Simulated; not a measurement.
# Charge state 0 of V_Li in LiLaO2 (P2_1/c)

Aim: the structure, spin and electronic states of V_Li in LiLaO2 (P2_1/c) with charge 0. The model is a cell of 64 host atoms with 1 Li taken out.

Program: an electronic-structure code. Level of theory: plane-wave PAW DFT, PBEsol and r2SCAN; relaxation and single points of a defect supercell. Results are calculated unless marked as measured.

## Step 1: Set-up

The cell holds 63 atoms: 15 Li, 16 La and 32 O. Its edges and angles: a = 10.981 Å, b = 9.563 Å, c = 10.981 Å, α = 111.2°, β = 111.8°, γ = 111.1°. It derives from LiLaO2 (space group P2_1/c). Nearest the centre at fractional (0.664, 0.676, 0.653): O51 at 1.91 Å, O55 at 1.99 Å, O43 at 2.13 Å, O39 at 2.13 Å, La31 at 2.75 Å, O56 at 2.87 Å, La27 at 2.95 Å, La26 at 3.09 Å.

Known beforehand: the electronic dielectric constant, (4.50, 4.58, 4.51), and the static one, principal values (19.87, 20.07, 24.42), from a response run on this crystal (DFPT, PBEsol) at that run's own cell.

The cell's shortest repeat is 9.6 Å.

Spin is on, and the cell's moment is fixed at 1 μB.

## Step 2: Geometry, PBEsol

Each atom starts 0.05 Å or so off its site in a random direction. Forces are taken at one point at (¼, ¼, ¼). The electron count is odd, so at least one spin is unpaired; this run locks the moment at 1 μB.

A first try with fixed occupations did not converge (118 cycles in all, 3 min). This run has a Fermi–Dirac width of 0.01 eV.

q0_M1.relax_smeared/input.yaml

```yaml
crystal:
  lattice:
    - [-7.10172383, 6.15869257, 5.67639954]
    - [4.55785073, -6.15869257, 5.72242795]
    - [7.10172383, 6.15869257, -5.67639954]
  atoms:
    - { symbol: Li, position: [0.33570452, 0.3238903, 0.34722589] }
    - { symbol: Li, position: [0.33570452, 0.8238903, 0.84722589] }
    - { symbol: Li, position: [0.83570452, 0.3238903, 0.84722589] }
    - { symbol: Li, position: [0.83570452, 0.8238903, 0.34722589] }
    - { symbol: Li, position: [0.02333559, 0.4261097, 0.26181421] }
    - { symbol: Li, position: [0.02333559, 0.9261097, 0.76181421] }
    - { symbol: Li, position: [0.52333559, 0.4261097, 0.76181421] }
    - { symbol: Li, position: [0.52333559, 0.9261097, 0.26181421] }
    - { symbol: Li, position: [0.16429548, 0.1761097, 0.65277411] }
    - { symbol: Li, position: [0.16429548, 0.6761097, 0.15277411] }
    - { symbol: Li, position: [0.66429548, 0.1761097, 0.15277411] }
    - { symbol: Li, position: [0.66429548, 0.6761097, 0.65277411] }
    - { symbol: Li, position: [0.47666441, 0.0738903, 0.73818579] }
    - { symbol: Li, position: [0.47666441, 0.5738903, 0.23818579] }
    - { symbol: Li, position: [0.97666441, 0.0738903, 0.23818579] }
    - { symbol: Li, position: [0.97666441, 0.5738903, 0.73818579] }
    - { symbol: La, position: [0.31346854, 0.49787746, 0.61403179] }
    - { symbol: La, position: [0.31346854, 0.99787746, 0.11403179] }
    - { symbol: La, position: [0.81346854, 0.49787746, 0.11403179] }
    - { symbol: La, position: [0.81346854, 0.99787746, 0.61403179] }
    - { symbol: La, position: [0.11615433, 0.25212254, 0.06559107] }
    - { symbol: La, position: [0.11615433, 0.75212254, 0.56559107] }
    - { symbol: La, position: [0.61615433, 0.25212254, 0.56559107] }
    - { symbol: La, position: [0.61615433, 0.75212254, 0.06559107] }
    - { symbol: La, position: [0.18653146, 0.00212254, 0.38596821] }
    - { symbol: La, position: [0.18653146, 0.50212254, 0.88596821] }
    - { symbol: La, position: [0.68653146, 0.00212254, 0.88596821] }
    - { symbol: La, position: [0.68653146, 0.50212254, 0.38596821] }
    - { symbol: La, position: [0.38384567, 0.24787746, 0.93440893] }
    - { symbol: La, position: [0.38384567, 0.74787746, 0.43440893] }
    - { symbol: La, position: [0.88384567, 0.24787746, 0.43440893] }
    - { symbol: La, position: [0.88384567, 0.74787746, 0.93440893] }
    - { symbol: O, position: [0.12729314, 0.05250471, 0.16469353] }
    - { symbol: O, position: [0.12729314, 0.55250471, 0.66469353] }
    - { symbol: O, position: [0.62729314, 0.05250471, 0.66469353] }
    - { symbol: O, position: [0.62729314, 0.55250471, 0.16469353] }
    - { symbol: O, position: [0.11218881, 0.19749529, 0.82478842] }
    - { symbol: O, position: [0.11218881, 0.69749529, 0.32478842] }
    - { symbol: O, position: [0.61218881, 0.19749529, 0.32478842] }
    - { symbol: O, position: [0.61218881, 0.69749529, 0.82478842] }
    - { symbol: O, position: [0.37270686, 0.44749529, 0.83530647] }
    - { symbol: O, position: [0.37270686, 0.94749529, 0.33530647] }
    - { symbol: O, position: [0.87270686, 0.44749529, 0.33530647] }
    - { symbol: O, position: [0.87270686, 0.94749529, 0.83530647] }
    - { symbol: O, position: [0.38781119, 0.30250471, 0.17521158] }
    - { symbol: O, position: [0.38781119, 0.80250471, 0.67521158] }
    - { symbol: O, position: [0.88781119, 0.30250471, 0.67521158] }
    - { symbol: O, position: [0.88781119, 0.80250471, 0.17521158] }
    - { symbol: O, position: [0.08328271, 0.18499896, 0.47130777] }
    - { symbol: O, position: [0.08328271, 0.68499896, 0.97130777] }
    - { symbol: O, position: [0.58328271, 0.18499896, 0.97130777] }
    - { symbol: O, position: [0.58328271, 0.68499896, 0.47130777] }
    - { symbol: O, position: [0.28630881, 0.06500104, 0.64828375] }
    - { symbol: O, position: [0.28630881, 0.56500104, 0.14828375] }
    - { symbol: O, position: [0.78630881, 0.06500104, 0.14828375] }
    - { symbol: O, position: [0.78630881, 0.56500104, 0.64828375] }
    - { symbol: O, position: [0.41671729, 0.31500104, 0.52869223] }
    - { symbol: O, position: [0.41671729, 0.81500104, 0.02869223] }
    - { symbol: O, position: [0.91671729, 0.31500104, 0.02869223] }
    - { symbol: O, position: [0.91671729, 0.81500104, 0.52869223] }
    - { symbol: O, position: [0.21369119, 0.43499896, 0.35171625] }
    - { symbol: O, position: [0.21369119, 0.93499896, 0.85171625] }
    - { symbol: O, position: [0.71369119, 0.43499896, 0.85171625] }
    - { symbol: O, position: [0.71369119, 0.93499896, 0.35171625] }
  supercell: [1, 1, 1]
  defects: [{ vacancy: 11 }]
basis:
  ecutwfc: 420
  xc_grid: 2
hamiltonian:
  xc: pbesol
kpoints:
  mp_grid: { grid: [1, 1, 1], shift: [0.25, 0.25, 0.25] }
magnetization:
  spin_polarized: true
  initial_magnetization: 1
  spin_locking: { lock_magnetization: hard }
scf:
  occupations: { method: fermi_dirac, width: 0.01 }
  max_iter: 100
output:
  forces: true
  charged_corrections:
    epsilon: [4.5, 4.58, 4.51]
    static_epsilon: [[20.94, 0.0, 1.74], [0.0, 19.87, 0.0], [1.74, 0.0, 23.55]]
relax:
  f_tol: 0.02
  max_steps: 80
  random_displacement: { amplitude: 0.05, seed: 2519 }
checkpoint:
  write: "../q0_M1.relax_smeared.run"
  compress: false
  write_wavefunctions: true
  write_every: 100000
```

The run is started by

```
$ dft run input.yaml --threads 4 --pin off --max-ram 7536MiB --backend cpu --events-out ev --progress --plain --runs-dir out
```

Numbers of over 12 decimals in the logs are rounded to 6 here.

Output:

```text
[... repeated set-up lines and file paths are left out, and long positions are rounded to six places ...]
Warning: where an SCF of this run starts from atoms to list the orders of its open shells, La (sites 15, 16, 17, 18, 19, 20, 21, 22, 23, 24, 25, 26, 27, 28, 29, 30, from 0) starts with 0.13 μB on its 4f shell, in the place of the 0.02 μB that the deck gives [...]
Engine: dft, aarch64-unknown-linux-gnu
Pseudopotentials: kind: paw
Pseudopotential: Li, paw, valence charge 3, recommended cutoff 420 eV (normal), Li.paw
Pseudopotential: La, paw, valence charge 11, recommended cutoff 420 eV (normal), La.paw
Pseudopotential: O, paw, valence charge 6, recommended cutoff 420 eV (normal), O.paw
Functional definition: PBEsol
  exchange = pbesol_x
  correlation = pbesol_c
Crystal: 63 atoms, lattice volume = 819.245 Å³
Basis set: ecut = 420 eV, 16015 PW (Γ), exchange–correlation on 150×128×150 points (8 copies of the dense FFT grid, shifted against one another)
Bands: 270, of which v1, the nominal top of the filled ones, is band 207 counted from 1 (206 counted from 0)
Symmetry: 1 space group operations
k-points: 1
Non-local potential: Li, projectors of the file, l = 0: 3, l = 1: 2, l = 2: 1
Non-local potential: La, projectors of the file, l = 0: 3, l = 1: 2, l = 2: 2, l = 3: 3
Non-local potential: O, projectors of the file, l = 0: 2, l = 1: 2, l = 2: 1
PAW form: soft (Blöchl's): semilocal exchange-correlation on the pseudo side does not see the compensation charge
PAW frozen core: La, regenerated for the run's functional, and the local potential with it (the file was generated under x = pbe(κ = 0.804, μ = 0.219515), c = pbe(β = 0.066725))
PAW frozen core: O, regenerated for the run's functional, and the local potential with it (the file was generated under x = pbe(κ = 0.804, μ = 0.219515), c = pbe(β = 0.066725))
PAW one-centre angular grid: Li, 110 points (default); XC on 64 Gauss nodes
PAW one-centre angular grid: La, 590 points (default); XC on 64 Gauss nodes
PAW one-centre angular grid: O, 110 points (default); XC on 64 Gauss nodes
Initial density: superposition of atomic densities (chi_scale 0.1, normalization cell, long waves kept (reshape's long-wave potential 0.09 eV rms))
Starting moments: Σ|m| = 1 μB on 63 of 63 sites
Initial wavefunctions: pseudopotential atomic-orbital guess
Functional: x = pbesol(κ = 0.804, μ = 0.123457), c = pbesol(β = 0.046)
SCF iter   1: F=—  HF=-119645.360485 eV  |F-HF|=—  |Δ(HF+E_count)|=         —  Δρ=4.34e-2 (↑3.78e-2 ↓4.34e-2)  dr2=6.24e1  dr2_m=2.72e-1  M=1.000 μB ∫|m|=1.028 μB  β_m=0.30  ethr=3.10e-3  ⟨swp⟩=6.0  Hψ=2176  notcnv=0
preconditioner: auto → Resta (q_TF=auto, 2.434 Å⁻¹)  ε∞=6.6  [insulator: Δε(μ)=0.046 eV  Ē_g=10.308 eV  σ=0.010 eV  W_gap=0.82  n_scr=198 (ndim 8)  ℏωp=24.3 eV  f_vac=0.000  D(μ)=16.36/eV (n_scr^D=98)  ε∞_Penn≈6.6]
spin=Collinear: Resta preconditioning applied to the charge; magnetization (m = ρ↑ − ρ↓) channel mixes plain (no charge-response kernel on spin).
SCF iter   2: F=—  HF=-119624.978880 eV  |F-HF|=—  |Δ(HF+E_count)|=    2.04e1  Δρ=1.65e-2 (↑1.38e-2 ↓1.65e-2)  dr2=9.83e0  dr2_m=1.85e-1  M=1.000 μB ∫|m|=1.036 μB  β_m=0.35  ethr=3.10e-3  ⟨swp⟩=5.0  Hψ=1278  notcnv=0  defer=110
SCF iter   3: F=—  HF=-119649.312576 eV  |F-HF|=—  |Δ(HF+E_count)|=    2.43e1  Δρ=9.93e-3 (↑9.93e-3 ↓9.88e-3)  dr2=4.25e0  dr2_m=8.11e-2  M=1.000 μB ∫|m|=1.050 μB  β_m=0.62  ethr=2.38e-3  ⟨swp⟩=5.0  Hψ=671  notcnv=0  defer=110
SCF iter   4: F=—  HF=-119668.680296 eV  |F-HF|=—  |Δ(HF+E_count)|=    1.94e1  Δρ=5.38e-3 (↑5.30e-3 ↓5.38e-3)  dr2=1.12e0  dr2_m=4.54e-3  M=1.000 μB ∫|m|=1.088 μB  β_m=0.65  ethr=1.03e-3  ⟨swp⟩=5.0  Hψ=837  notcnv=0  defer=110
SCF iter   5: F=—  HF=-119668.449206 eV  |F-HF|=—  |Δ(HF+E_count)|=   2.31e-1  Δρ=2.22e-3 (↑2.04e-3 ↓2.22e-3)  dr2=2.11e-1  dr2_m=2.25e-3  M=1.000 μB ∫|m|=1.130 μB  β_m=0.79  ethr=2.71e-4  ⟨swp⟩=4.0  Hψ=955  notcnv=0  defer=110
SCF iter   6: F=—  HF=-119668.777341 eV  |F-HF|=—  |Δ(HF+E_count)|=         —  Δρ=1.52e-3 (↑1.51e-3 ↓1.52e-3)  dr2=7.24e-2  dr2_m=1.51e-3  M=1.000 μB ∫|m|=1.139 μB  β_m=0.79  ethr=5.10e-5  ⟨swp⟩=6.0  Hψ=788  notcnv=0  defer=110
Mixer restart at iter 6: flushing history
SCF iter   7: F=—  HF=-119668.806558 eV  |F-HF|=—  |Δ(HF+E_count)|=   2.92e-2  Δρ=1.17e-3 (↑1.17e-3 ↓1.10e-3)  dr2=3.31e-2  dr2_m=3.25e-4  M=1.000 μB ∫|m|=1.139 μB  β_m=0.67  ethr=1.75e-5  ⟨swp⟩=6.0  Hψ=950  notcnv=0  defer=110
SCF iter   8: F=—  HF=-119668.817117 eV  |F-HF|=—  |Δ(HF+E_count)|=   1.06e-2  Δρ=2.83e-4 (↑2.80e-4 ↓2.83e-4)  dr2=3.17e-3  dr2_m=7.47e-5  M=1.000 μB ∫|m|=1.140 μB  β_m=0.79  ethr=8.01e-6  ⟨swp⟩=3.0  Hψ=916  notcnv=0  defer=110
SCF iter   9: F=—  HF=-119668.819005 eV  |F-HF|=—  |Δ(HF+E_count)|=   1.89e-3  Δρ=1.35e-4 (↑9.77e-5 ↓1.35e-4)  dr2=5.00e-4  dr2_m=3.17e-5  M=1.000 μB ∫|m|=1.141 μB  β_m=0.90  ethr=7.68e-7  ⟨swp⟩=2.0  Hψ=799  notcnv=0  defer=110
SCF iter  10: F=—  HF=-119668.819124 eV  |F-HF|=—  |Δ(HF+E_count)|=   1.19e-4  Δρ=8.11e-5 (↑8.11e-5 ↓7.14e-5)  dr2=1.65e-4  dr2_m=5.35e-6  M=1.000 μB ∫|m|=1.141 μB  β_m=0.89  ethr=1.21e-7  ⟨swp⟩=2.0  Hψ=893  notcnv=0  defer=110
SCF iter  11: F=—  HF=-119668.819158 eV  |F-HF|=—  |Δ(HF+E_count)|=   3.34e-5  Δρ=5.49e-5 (↑5.13e-5 ↓5.49e-5)  dr2=6.12e-5  dr2_m=2.26e-6  M=1.000 μB ∫|m|=1.141 μB  β_m=0.76  ethr=4.00e-8  ⟨swp⟩=2.0  Hψ=891  notcnv=0  defer=110
SCF iter  12: F=—  HF=-119668.819182 eV  |F-HF|=—  |Δ(HF+E_count)|=   2.40e-5  Δρ=3.26e-5 (↑1.35e-5 ↓3.26e-5)  dr2=7.99e-6  dr2_m=2.59e-6  M=1.000 μB ∫|m|=1.141 μB  β_m=0.88  ethr=1.48e-8  ⟨swp⟩=2.0  Hψ=840  notcnv=0  defer=110
SCF iter  13: F=—  HF=-119668.819183 eV  |F-HF|=—  |Δ(HF+E_count)|=   1.70e-6  Δρ=1.08e-5 (↑1.00e-5 ↓1.08e-5)  dr2=2.23e-6  dr2_m=2.27e-7  M=1.000 μB ∫|m|=1.141 μB  β_m=0.84  ethr=1.94e-9  ⟨swp⟩=2.0  Hψ=861  notcnv=0  defer=110
SCF iter  14: F=—  HF=-119668.819184 eV  |F-HF|=—  |Δ(HF+E_count)|=   5.67e-7  Δρ=2.11e-5 (↑3.99e-6 ↓2.11e-5)  dr2=5.13e-6  dr2_m=7.67e-7  M=1.000 μB ∫|m|=1.141 μB  β_m=0.82  ethr=5.40e-10  ⟨swp⟩=2.0  Hψ=1430  notcnv=0
SCF iter  15: F=—  HF=-119668.819184 eV  |F-HF|=—  |Δ(HF+E_count)|=   2.03e-7  Δρ=7.28e-6 (↑1.52e-6 ↓7.28e-6)  dr2=5.49e-7  dr2_m=1.09e-7  M=1.000 μB ∫|m|=1.141 μB  β_m=0.91  ethr=5.40e-10  ⟨swp⟩=3.0  Hψ=914  notcnv=0
SCF iter  16: F=-119668.819184 eV  HF=-119668.819184 eV  |F-HF|=1.88e-7  |Δ(HF+E_count)|=   8.05e-9  Δρ=3.43e-6 (↑1.49e-6 ↓3.43e-6)  dr2=2.12e-7  dr2_m=1.07e-8  M=1.000 μB ∫|m|=1.141 μB  ethr=1.33e-10  ⟨swp⟩=3.0  Hψ=909  notcnv=0
SCF 1 converged in 16 iterations: F = -119668.819184 eV  dr2 = 2.12e-7
[...]
relax step   6: F+E_penalty+E_count = -119670.04704969 eV  Δ(F+E_penalty+E_count) = -2.534e-3 eV  max|allowed force component| = 3.793e-2 eV/Å  Δτ_max = 0.0272 Å  (8 SCF iters, dr2 threshold 2.93e-6 eV, accepted)
relax step   7: F+E_penalty+E_count = -119670.05005221 eV  Δ(F+E_penalty+E_count) = -3.003e-3 eV  max|allowed force component| = 3.245e-2 eV/Å  Δτ_max = 0.0674 Å  (10 SCF iters, accepted)
relax step   8: F+E_penalty+E_count = -119670.04939458 eV  Δ(F+E_penalty+E_count) = +6.576e-4 eV  max|allowed force component| = 5.402e-2 eV/Å  Δτ_max = 0.1951 Å  (10 SCF iters, rejected (line search))
relax step   9: F+E_penalty+E_count = -119670.05316988 eV  Δ(F+E_penalty+E_count) = -3.118e-3 eV  max|allowed force component| = 1.443e-2 eV/Å  Δτ_max = 0.0975 Å  (9 SCF iters, accepted)
relax step  10: F+E_penalty+E_count = -119670.05280234 eV  Δ(F+E_penalty+E_count) = +3.675e-4 eV  max|allowed force component| = 2.898e-2 eV/Å  Δτ_max = 0.0556 Å  (9 SCF iters, rejected (line search))
SCF iter   1: F=—  HF=-119670.053617 eV  |F-HF|=—  |Δ(HF+E_count)|=         —  Δρ=2.51e-4 (↑2.17e-4 ↓2.51e-4)  dr2=1.68e-3  dr2_m=1.12e-5  M=1.000 μB ∫|m|=1.140 μB  β_m=0.65  ethr=3.68e-6  ⟨swp⟩=5.0  Hψ=1324  notcnv=0  defer=110
SCF iter   2: F=—  HF=-119670.053643 eV  |F-HF|=—  |Δ(HF+E_count)|=   2.60e-5  Δρ=1.04e-4 (↑1.03e-4 ↓1.04e-4)  dr2=3.29e-4  dr2_m=3.54e-6  M=1.000 μB ∫|m|=1.140 μB  β_m=0.60  ethr=4.06e-7  ⟨swp⟩=2.0  Hψ=1033  notcnv=0  defer=110
SCF iter   3: F=—  HF=-119670.053605 eV  |F-HF|=—  |Δ(HF+E_count)|=   3.85e-5  Δρ=4.47e-5 (↑3.93e-5 ↓4.47e-5)  dr2=7.00e-5  dr2_m=7.24e-7  M=1.000 μB ∫|m|=1.140 μB  β_m=0.60  ethr=7.97e-8  ⟨swp⟩=2.0  Hψ=953  notcnv=0  defer=110
SCF iter   4: F=—  HF=-119670.053598 eV  |F-HF|=—  |Δ(HF+E_count)|=   6.58e-6  Δρ=1.61e-5 (↑1.58e-5 ↓1.61e-5)  dr2=8.05e-6  dr2_m=2.83e-7  M=1.000 μB ∫|m|=1.140 μB  β_m=0.74  ethr=1.69e-8  ⟨swp⟩=2.0  Hψ=953  notcnv=0  defer=110
SCF iter   5: F=—  HF=-119670.053600 eV  |F-HF|=—  |Δ(HF+E_count)|=   1.46e-6  Δρ=7.80e-6 (↑7.80e-6 ↓7.52e-6)  dr2=1.32e-6  dr2_m=7.75e-8  M=1.000 μB ∫|m|=1.140 μB  β_m=0.70  ethr=1.95e-9  ⟨swp⟩=2.0  Hψ=954  notcnv=0  defer=110
SCF iter   6: F=—  HF=-119670.053600 eV  |F-HF|=—  |Δ(HF+E_count)|=   1.65e-7  Δρ=2.99e-6 (↑2.35e-6 ↓2.99e-6)  dr2=1.43e-7  dr2_m=1.41e-8  M=1.000 μB ∫|m|=1.140 μB  β_m=0.85  ethr=3.20e-10  ⟨swp⟩=2.0  Hψ=953  notcnv=0  defer=110
iter 7 did not close the SCF: its close was put off for a magnetic moment that had not settled (scf_convergence_deferred on its scf_iter line)
SCF iter   7: F=-119670.053600 eV  HF=-119670.053600 eV  |F-HF|=4.66e-8  |Δ(HF+E_count)|=   1.05e-7  Δρ=1.65e-6 (↑1.19e-6 ↓1.65e-6)  dr2=5.75e-8  dr2_m=1.51e-9  M=1.000 μB ∫|m|=1.140 μB  β_m=0.75  ethr=2.42e-11  ⟨swp⟩=1.5  Hψ=1502  notcnv=0
iter 8 did not close the SCF: its close was put off for a magnetic moment that had not settled (scf_convergence_deferred on its scf_iter line)
SCF iter   8: F=-119670.053600 eV  HF=-119670.053600 eV  |F-HF|=1.46e-8  |Δ(HF+E_count)|=   5.02e-9  Δρ=1.14e-6 (↑3.56e-7 ↓1.14e-6)  dr2=1.88e-8  dr2_m=1.78e-9  M=1.000 μB ∫|m|=1.140 μB  β_m=0.80  ethr=1.39e-11  ⟨swp⟩=1.0  Hψ=1279  notcnv=0
SCF iter   9: F=-119670.053600 eV  HF=-119670.053600 eV  |F-HF|=1.60e-10  |Δ(HF+E_count)|=  6.55e-10  Δρ=1.52e-7 (↑1.23e-7 ↓1.52e-7)  dr2=5.20e-10  dr2_m=1.74e-11  M=1.000 μB ∫|m|=1.140 μB  ethr=4.56e-12  ⟨swp⟩=1.0  Hψ=1159  notcnv=0
SCF 11 converged in 9 iterations: F = -119670.053600 eV  dr2 = 5.20e-10
relax step  11: F+E_penalty+E_count = -119670.05360004 eV  Δ(F+E_penalty+E_count) = -4.302e-4 eV  max|allowed force component| = 1.046e-2 eV/Å  Δτ_max = 0.0274 Å  (9 SCF iters, accepted)
NSCF: frozen V_eff on 1 k-points
the band table was solved once a step of the walk had ended and its energy, with any forces and stress, was formed, with the checks that follow a solve (2633 applications of the Hamiltonian). They found nothing against the state; [...]
SCF converged after 9 iterations
Stability checked in part: among states of this total moment the steps that led to this state did not find it unstable. No probe was made; neither looks for a lower state of another moment (fixed_total_moment; see scf.lower_state_search)
Magnetization: 1.0000 μB (207.0000 up, 206.0000 down)
Absolute magnetization: 1.1424 μB (∫|ρ↑−ρ↓|, with the PAW one-centre terms)
Spin contamination: 0.0009 ħ² per cell (⟨S²⟩ above its minimum at these occupations)
Per-site moments (μB) at R_I (Å): [(-0.000179327, 0.786177), (-0.000218038, 0.785838), (-0.00026849, 0.786580), [... 60 left out ...]
Free energy (F): -119670.053600 eV
Harris-Foulkes:  -119670.053600 eV  (|F-HF|=1.60e-10)
Internal energy: -119670.047092 eV  (E = F + TS)
E sigma→0 (E₀):  -119670.050346 eV
Entropy (-TS):   -0.006508 eV (-0.103 meV/atom)
Fermi energy:    8.473134 (↑ 10.511704, ↓ 8.473025) eV
--- Per-component energies (eV) ---
  E_band       = -1246.287420
  E_kinetic    = 9043.227779
  E_local      = -16217.172683  (includes V_loc(G=0)·N_el)
  E_nonlocal   = 2618.476277
  E_hartree    = 5642.627657
  E_xc         = -4746.166719
  E_vxc        = -5609.463987  (∫ρ·V_xc dr)
  E_paw        = -90435.300394  (= ΣΔE_a)
  E_vpaw       = -2366.687417  (= ΣTr[D̂ρ^β])
  E_aug_tail   = 0.077326  (compensation charges beyond the density's cutoff)
  E_ewald      = -25579.657700
  E_core_change = 3.841364  (= ΣΔE_core)
  E_smearing   = -0.006508  (= −TS)
  E_closure    = 0.000000  (closes the sum)
  Σ components = -119670.053600   (vs F -119670.053600, Δ=0.00e0)
--- Forces (eV/Å), atoms counted from 1 ---
  atom   1  Li    -0.00012861     0.00183347    -0.00141942
  atom   2  Li    -0.00168543    -0.00296902     0.00249815
  [... 16 atoms left out ...]
  atom  19  La    -0.00572008     0.00096153     0.00161360
  [... 6 atoms left out ...]
  atom  26  La     0.00079258    -0.00044726    -0.00745044
  atom  27  La     0.00207639    -0.00280108    -0.00005614
  [... 3 atoms left out ...]
  atom  31  La    -0.00391865     0.00049853    -0.00540678
  [... 7 atoms left out ...]
  atom  39  O      0.00399594    -0.00297845    -0.00154167
  [... 3 atoms left out ...]
  atom  43  O      0.00132964    -0.00143416     0.00129849
  [... 7 atoms left out ...]
  atom  51  O     -0.00068389    -0.00002319    -0.00051549
  [... 3 atoms left out ...]
  atom  55  O     -0.00247856    -0.00163579     0.00244068
  atom  56  O      0.00194366     0.00229425     0.00013326
  [... 7 atoms left out ...]
  max |Σ_I F_I| component: 2.46e-6 eV/Å
--- Band table (eV) ---
  k-point 0 ↑: bands = ["-34.1417", "-34.1375", "-34.1192", "-34.1075", [... 262 left out ...] "13.9467", "13.9539", "13.9635", "13.9662"]
  k-point 0 ↓: bands = ["-34.1418", "-34.1382", "-34.1194", "-34.1081", [... 262 left out ...] "13.9482", "13.9554", "13.9649", "13.9679"]
--- Relaxed structure (11 steps of the walk, 9 accepted, 0 SCFs on fresh bases) ---
  F+E_penalty+E_count = -119670.05360004 eV   max|allowed force component| = 1.046e-2 eV/Å
  atoms:
    - { symbol: Li, position: [0.332079, 0.317246, 0.346201] }
    - { symbol: Li, position: [0.339708, 0.825984, 0.848919] }
    [... 16 atoms left out ...]
    - { symbol: La, position: [0.812859, 0.996362, 0.615238] }
    [... 6 atoms left out ...]
    - { symbol: La, position: [0.688873, 0.004225, 0.885908] }
    - { symbol: La, position: [0.685444, 0.510058, 0.397695] }
    [... 3 atoms left out ...]
    - { symbol: La, position: [0.859366, 0.735288, 0.906254] }
    [... 7 atoms left out ...]
    - { symbol: O, position: [0.613147, 0.715457, 0.841760] }
    [... 3 atoms left out ...]
    - { symbol: O, position: [0.882399, 0.961168, 0.843299] }
    [... 7 atoms left out ...]
    - { symbol: O, position: [0.583559, 0.694796, 0.454786] }
    [... 3 atoms left out ...]
    - { symbol: O, position: [0.797381, 0.552650, 0.646686] }
    - { symbol: O, position: [0.410867, 0.304442, 0.525633] }
    [... 7 atoms left out ...]
```

Elapsed: 7.5 min, on 4 threads of Arm Neoverse V1, shared host; peak memory 2.6 GiB.

[end of part 1 of 2]

[Logs are printed without paths, hosts, clocks, repeated set-up lines and the standing remarks that a program may print on its own settings, such as how far it seeks lower states.]

[Hosts, paths, dates, database ids (printed as entryN), source tags and the programs' standing remarks are cut or masked in the printed files.]

[A defect's name tells the site on which it was built; relaxed atoms can leave that site.]

[For some hosts the program warned that the k-mesh of the response run may be too coarse for force constants and the static dielectric constant; such warnings are not shown here.]
